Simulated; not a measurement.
## Preparing CsCaBr3 (Pm-3m) as a host crystal

Before any defect goes in: CsCaBr3 (Pm-3m) at rest, and how it screens a charge.

Calculated with an electronic-structure code; plane-wave PAW DFT, PBEsol; relaxation of the host's cell and atoms; PAW set soft_1, in the first sound run; inputs show where later runs differ.

Report form: the programs' logs are mostly left out.

## Step 1: The structure

It takes space group Pm-3m (No. 221, cubic). Conventional cell: a = 5.709 Å, b = 5.709 Å, c = 5.709 Å, α = 90.00°, β = 90.00°, γ = 90.00°. Nearest to Cs lie 12 Br at 4.04 Å. Nearest to Ca lie 6 Br at 2.85 Å. Br has 2 Ca at 2.85 Å and 4 Cs at 4.04 Å nearest. Farther neighbours and most contacts between anions are not listed.

## Step 2: Host cell relaxation

Lattice and positions are set free, within the symmetry that the program keeps.

cell/input.yaml reads:

```yaml
crystal:
  lattice:
    - [5.7086657, 0.0, 0.0]
    - [0.0, 5.7086657, 0.0]
    - [0.0, 0.0, 5.7086657]
  atoms:
    - { symbol: Cs, position: [0.0, 0.0, 0.0] }
    - { symbol: Ca, position: [0.5, 0.5, 0.5] }
    - { symbol: Br, position: [0.5, 0.0, 0.5] }
    - { symbol: Br, position: [0.0, 0.5, 0.5] }
    - { symbol: Br, position: [0.5, 0.5, 0.0] }
basis:
  ecutwfc: 420
  xc_grid: 2
hamiltonian:
  xc: pbesol
  pseudopotentials: { kind: paw, paw: { folder: soft_1 }, xc_functional: pbe }
kpoints:
  mp_grid: { grid: [5, 5, 5] }
scf:
  occupations: { method: fixed }
  max_iter: 100
relax:
  f_tol: 0.005
  max_steps: 60
  cell: {}
output:
  forces: true
  stress: true
checkpoint:
  write: "../cell.run"
  compress: false
  write_wavefunctions: false
  write_every: 100000
```

Command:

```console
dft run input.yaml --threads 8 --pin off --max-ram 17899MiB --backend cpu --events-out ev --progress --plain --runs-dir out
```

Elapsed: 3.5 s, on 8 threads of AMD EPYC 9B14 (Zen 4), shared host; peak memory 0.65 GiB.

The steps of the relaxation:

| step | energy less that of the first step (eV) | largest force component (eV/Å) | pressure (GPa) | volume (Å³) |
| --- | --- | --- | --- | --- |
| 1 | 0.0000 | 0.0000 | -0.74 | 186.04 |
| 2 | -0.0125 | 0.0000 | -0.36 | 182.47 |
| 3 | -0.0162 | 0.0000 | 0.03 | 179.18 |
| 4* | -0.0160 | 0.0000 | 0.03 | 179.18 |

Relaxation steps marked * repeat the geometry before them on a plane-wave basis chosen anew for their cell, so energy and pressure can jump there.

The run keeps the 48 symmetry operations that it works with, so distortions that break them were not tested.

| conventional cell, symmetrised | before | after | change |
| --- | --- | --- | --- |
| a (Å) | 5.709 | 5.638 | -1.2 % |
| b (Å) | 5.709 | 5.638 | -1.2 % |
| c (Å) | 5.709 | 5.638 | -1.2 % |
| volume (Å³/atom) | 37.21 | 35.84 | -3.7 % |

Final coordinates:

```xyz
5
Lattice="5.6376 0.0000 0.0000 0.0000 5.6376 0.0000 0.0000 0.0000 5.6376" Properties=species:S:1:pos:R:3 pbc="T T T"
Cs    0.0000    0.0000    0.0000
Ca    2.8188    2.8188    2.8188
Br    2.8188    0.0000    2.8188
Br    0.0000    2.8188    2.8188
Br    2.8188    2.8188    0.0000
```

Numbers from this step:

```
pressure : 0.02683 GPa
```

The relaxation ends with a pressure of 0.03 GPa.

## Step 3: Dielectric tensors of the host

The response to a uniform electric field gives the electronic dielectric tensor.

This step: plane-wave PAW DFPT, PBEsol; dielectric tensors, Born charges and zone-centre modes of the host; PAW set soft_1.

eps/input.yaml reads:

```yaml
crystal:
  lattice:
    - [5.6376010533, 0.0, 0.0]
    - [0.0, 5.6376010533, 0.0]
    - [0.0, 0.0, 5.6376010533]
  atoms:
    - { symbol: Cs, position: [0.0, 0.0, 0.0] }
    - { symbol: Ca, position: [0.5, 0.5, 0.5] }
    - { symbol: Br, position: [0.5, 0.0, 0.5] }
    - { symbol: Br, position: [0.0, 0.5, 0.5] }
    - { symbol: Br, position: [0.5, 0.5, 0.0] }
basis:
  ecutwfc: 420
hamiltonian:
  xc: pbesol
  pseudopotentials: { kind: paw, paw: { folder: soft_1 }, xc_functional: pbe }
kpoints:
  mp_grid: { grid: [4, 4, 4] }
scf:
  occupations: { method: fixed }
  max_iter: 100
phonons:
  method: dfpt
  dielectric: true
  rigid_motions: translations
```

It took 15 s on 8 threads; peak memory 1.1 GiB; 90 s of CPU time.

Electronic dielectric tensor:

```
3.15 0.00 0.00
0.00 3.15 0.00
0.00 0.00 3.15
```

Static dielectric tensor:

```
14.79  0.00  0.00
 0.00 14.79  0.00
 0.00  0.00 14.79
```

The electronic dielectric tensor is isotropic, 3.15. The static dielectric tensor is isotropic, 14.79.

## Step 4: Defect free supercell relaxed in its symmetry

This cell, the one that will hold the defects, is built from the relaxed host. Symmetry fixes every atom, so this run gives the energy of the symmetric cell at the supercell's k-points, the reference for the test of stability.

This step: plane-wave PAW DFT, PBEsol; relaxation of the defect-free supercell in its symmetry; PAW set soft_1.

System of this step: CsCaBr3 (Pm-3m). Symmetry: Pm-3m, No. 221, cubic system. Conventional cell: a = 5.638 Å, b = 5.638 Å, c = 5.638 Å, α = 90.00°, β = 90.00°, γ = 90.00°. Cs has 12 Br at 3.99 Å nearest. Nearest to Ca lie 6 Br at 2.82 Å. Br has 2 Ca at 2.82 Å and 4 Cs at 3.99 Å nearest. Farther neighbours and most contacts between anions are not listed.

pristine.symmetric/input.yaml reads:

```yaml
crystal:
  lattice:
    - [11.2752021066, 0.0, 0.0]
    - [0.0, 11.2752021066, 0.0]
    - [0.0, 0.0, 11.2752021066]
  atoms:
    - { symbol: Cs, position: [0.0, 0.0, 0.0] }
    - { symbol: Ca, position: [0.25, 0.25, 0.25] }
    - { symbol: Br, position: [0.25, 0.0, 0.25] }
    - { symbol: Br, position: [0.0, 0.25, 0.25] }
    - { symbol: Br, position: [0.25, 0.25, 0.0] }
    - { symbol: Cs, position: [0.0, 0.0, 0.5] }
    - { symbol: Ca, position: [0.25, 0.25, 0.75] }
    - { symbol: Br, position: [0.25, 0.0, 0.75] }
[... 28 atom lines left out ...]
    - { symbol: Ca, position: [0.75, 0.75, 0.75] }
    - { symbol: Br, position: [0.75, 0.5, 0.75] }
    - { symbol: Br, position: [0.5, 0.75, 0.75] }
    - { symbol: Br, position: [0.75, 0.75, 0.5] }
basis:
  ecutwfc: 420
  xc_grid: 2
hamiltonian:
  xc: pbesol
  pseudopotentials: { kind: paw, paw: { folder: soft_1 }, xc_functional: pbe }
kpoints:
  mp_grid: { grid: [1, 1, 1] }
scf:
  occupations: { method: fermi_dirac, width: 0.01 }
  max_iter: 100
  lower_state_search: "off"
output:
  forces: true
relax:
  f_tol: 0.015
  max_steps: 60
  escape_saddle: false
checkpoint:
  write: "../pristine.symmetric.run"
  compress: false
  write_wavefunctions: false
  write_every: 100000
```

It took 3.3 s on 8 threads; peak memory 1.4 GiB.

The forces vanish from the start, and no atom moves.

## Step 5: Defect free supercell relaxed from displaced atoms

This step: plane-wave PAW DFT, PBEsol; relaxation of the defect-free supercell from random displacements, a test of the host's stability; PAW set soft_1.

pristine.rattled/input.yaml, as its differences from pristine.symmetric/input.yaml of step 4:

```diff
@@ -62,6 +62,6 @@
   f_tol: 0.015
-  max_steps: 60
-  escape_saddle: false
+  max_steps: 120
+  random_displacement: { amplitude: 0.06, seed: 268 }
 checkpoint:
-  write: "../pristine.symmetric.run"
+  write: "../pristine.rattled.run"
   compress: false
```

Elapsed: 30 s, on 8 threads; peak memory 1.4 GiB; 3.3 min of CPU time.

Relaxation path:

| step | energy less that of the first step (eV) | largest force component (eV/Å) |
| --- | --- | --- |
| 1 | 0.0000 | 0.3874 |
| 2 | -0.1812 | 0.1070 |
| 3 | -0.2246 | 0.0408 |
| 4 | -0.2661 | 0.1048 |
| 5 | -0.3252 | 0.1965 |
| 6 | -0.4473 | 0.0353 |
| 7 | -0.4473 | 0.0351 |
| 8 | -0.4890 | 0.0178 |
| 9 | -0.4989 | 0.0795 |
| 10 | -0.5044 | 0.0622 |
| 11 | -0.5516 | 0.0180 |
| 12 | -0.5408 | 0.0753 |
| 13 | -0.5645 | 0.0092 |
| 14 | -0.5641 | 0.0283 |
| 15 | -0.5665 | 0.0047 |
| 16 | -0.5666 | 0.0101 |

Relaxation steps 12, 14 were tried and not accepted.

The atoms that moved most (Å, from the sites as typed, ahead of the random displacement, the mean shift of all atoms taken out):

| atom | dx | dy | dz | length |
| --- | --- | --- | --- | --- |
| Br28 | -0.392 | 0.002 | -0.330 | 0.512 |
| Br39 | 0.004 | -0.393 | 0.328 | 0.512 |
| Br23 | -0.392 | 0.001 | 0.330 | 0.512 |
| Br14 | 0.003 | 0.392 | 0.329 | 0.512 |
| Br18 | -0.390 | 0.000 | -0.332 | 0.512 |
| Br8 | 0.392 | 0.000 | 0.330 | 0.512 |
| Br19 | 0.003 | 0.393 | -0.328 | 0.512 |
| Br3 | 0.391 | 0.000 | -0.329 | 0.512 |

Final coordinates:

```xyz
40
Lattice="11.2752 0.0000 0.0000 0.0000 11.2752 0.0000 0.0000 0.0000 11.2752" Properties=species:S:1:pos:R:3 pbc="T T T"
Cs    0.2825   -0.1698   -0.0006
Ca    2.8109    2.8247    2.8213
Br    3.2047    0.0054    2.4881
Br   -0.0075    2.4311    2.4923
Br    3.0879    3.1572   -0.0013
Cs   -0.2940    0.1831    5.6359
Ca    2.8115    2.8248    8.4509
Br    3.2049    0.0052    8.7849
Br   -0.0069    2.4296    8.7807
Br    2.5129    2.4646    5.6363
Cs    0.1700    5.3768   -0.0015
Ca    2.8162    8.4620    2.8180
Br    2.4251    5.6434    3.1497
Br   -0.0022    8.8539    3.1467
Br    2.4790    8.1540   -0.0012
Cs   -0.1792    5.9103    5.6364
Ca    2.8160    8.4620    8.4544
Br    2.4238    5.6432    8.1230
Br   -0.0027    8.8542    8.1271
Br    3.1626    8.7514    5.6364
Cs    5.8090   -0.2667   -0.0012
Ca    8.4493    2.8241    2.8160
Br    8.0591    0.0057    3.1473
Br    5.6293    3.2146    3.1414
Br    8.1078    2.5317   -0.0017
Cs    5.4529    0.2746    5.6360
Ca    8.4504    2.8257    8.4561
Br    8.0585    0.0075    8.1255
Br    5.6300    3.2148    8.1319
Br    8.7752    3.1326    5.6358
Cs    5.8863    5.4689   -0.0014
Ca    8.4540    8.4616    2.8139
Br    8.8387    5.6428    2.4857
Br    5.6361    8.0697    2.4896
Br    8.7593    8.8196   -0.0014
Cs    5.3763    5.8129    5.6366
Ca    8.4534    8.4631    8.4583
Br    8.8399    5.6446    8.7872
Br    5.6358    8.0682    8.7833
Br    8.1675    8.1267    5.6362
```

The relaxation ends 14 meV an atom lower than the displaced start, with a largest force component of 0.010 eV/Å.

## Step 6: Host on a dense mesh

This step: plane-wave PAW DFT, PBEsol; single point of the defect-free host, a test of the k-point sampling; PAW set soft_1.

System of this step: CsCaBr3 (Pm-3m). It takes space group Pm-3m (No. 221, cubic). Conventional cell: a = 5.638 Å, b = 5.638 Å, c = 5.638 Å, α = 90.00°, β = 90.00°, γ = 90.00°. Cs has 12 Br at 3.99 Å nearest. Nearest to Ca lie 6 Br at 2.82 Å. Br has 2 Ca at 2.82 Å and 4 Cs at 3.99 Å nearest. Farther neighbours and most contacts between anions are not listed.

dense/input.yaml reads:

```yaml
crystal:
  lattice:
    - [5.6376010533, 0.0, 0.0]
    - [0.0, 5.6376010533, 0.0]
    - [0.0, 0.0, 5.6376010533]
  atoms:
    - { symbol: Cs, position: [0.0, 0.0, 0.0] }
    - { symbol: Ca, position: [0.5, 0.5, 0.5] }
    - { symbol: Br, position: [0.5, 0.0, 0.5] }
    - { symbol: Br, position: [0.0, 0.5, 0.5] }
    - { symbol: Br, position: [0.5, 0.5, 0.0] }
basis:
  ecutwfc: 420
  xc_grid: 2
hamiltonian:
  xc: pbesol
  pseudopotentials: { kind: paw, paw: { folder: soft_1 }, xc_functional: pbe }
kpoints:
  mp_grid: { grid: [5, 5, 5] }
scf:
  occupations: { method: fermi_dirac, width: 0.01 }
  max_iter: 100
  lower_state_search: "off"
checkpoint:
  write: "../dense.run"
  compress: false
  write_wavefunctions: false
  write_every: 100000
```

Run time: 0.52 s. Hardware: 8 threads; peak memory 0.62 GiB.

## Step 7: Defect free supercell at the zone centre

The supercell is run at the zone centre, to see how far that sampling misses the dense mesh.

System of this step: CsCaBr3 (Pm-3m). It takes space group Pm-3m (No. 221, cubic). Conventional cell: a = 5.638 Å, b = 5.638 Å, c = 5.638 Å, α = 90.00°, β = 90.00°, γ = 90.00°. Cs has 12 Br at 3.99 Å nearest. Ca has 6 Br at 2.82 Å nearest. Nearest to Br lie 2 Ca at 2.82 Å and 4 Cs at 3.99 Å. Farther neighbours and most contacts between anions are not listed.

pristine.sampling_gamma/input.yaml, as its differences from pristine.rattled/input.yaml of step 5:

```diff
@@ -58,10 +58,4 @@
   lower_state_search: "off"
-output:
-  forces: true
-relax:
-  f_tol: 0.015
-  max_steps: 120
-  random_displacement: { amplitude: 0.06, seed: 268 }
 checkpoint:
-  write: "../pristine.rattled.run"
+  write: "../pristine.sampling_gamma.run"
   compress: false
```

It took 3 s on 8 threads; peak memory 1.4 GiB; 18 s of CPU time.

## Step 8: Defect free supercell at the quarter point

The supercell is run at one point off the zone centre, to see how far that sampling misses the dense mesh.

pristine.sampling_quarter/input.yaml, as its differences from pristine.sampling_gamma/input.yaml of step 7:

```diff
@@ -53,3 +53,3 @@
 kpoints:
-  mp_grid: { grid: [1, 1, 1] }
+  mp_grid: { grid: [1, 1, 1], shift: [0.25, 0.25, 0.25] }
 scf:
@@ -59,3 +59,3 @@
 checkpoint:
-  write: "../pristine.sampling_gamma.run"
+  write: "../pristine.sampling_quarter.run"
   compress: false
```

The job ended after 2.9 s (8 threads; peak memory 2 GiB).

## Step 9: Outcome

```yaml
primitive_cell_vectors_lengths: 5.638, 5.638, 5.638 Å
electronic_dielectric_constant: 3.15
static_dielectric_constant: 14.79
gap_on_the_k_mesh_of_the_response_run_pbesol: 4.41 eV
supercell_relaxed_in_its_symmetry_less_the_displaced_and_relaxed_one: 0.362 eV
energy_an_atom_at_the_zone_centre_alone_less_that_on_the_dense_mesh: 0.018 eV
energy_an_atom_at_one_point_at_less_that_on_the_dense_mesh: 0.000 eV
```

Step 5: The energy fell by 0.567 eV from the randomly displaced start; against the sites as typed, Br28 ends farthest off, by 0.51 Å, once the mean shift is taken out. The symmetric structure is not the lowest in this supercell: displaced atoms fall into a lower one. The k-mesh can miss the band edges, so this gap is an upper bound at this level. All at zero temperature.

[Logs are printed without paths, hosts, clocks, repeated set-up lines and the standing remarks that a program may print on its own settings, such as how far it seeks lower states.]

[Hosts, paths, dates, database ids (printed as entryN), source tags and the programs' standing remarks are cut or masked in the printed files.]

[Runs of the host that timed out are not shown.]

[For some hosts the program warned that the k-mesh of the response run may be too coarse for force constants and the static dielectric constant; such warnings are not always shown.]
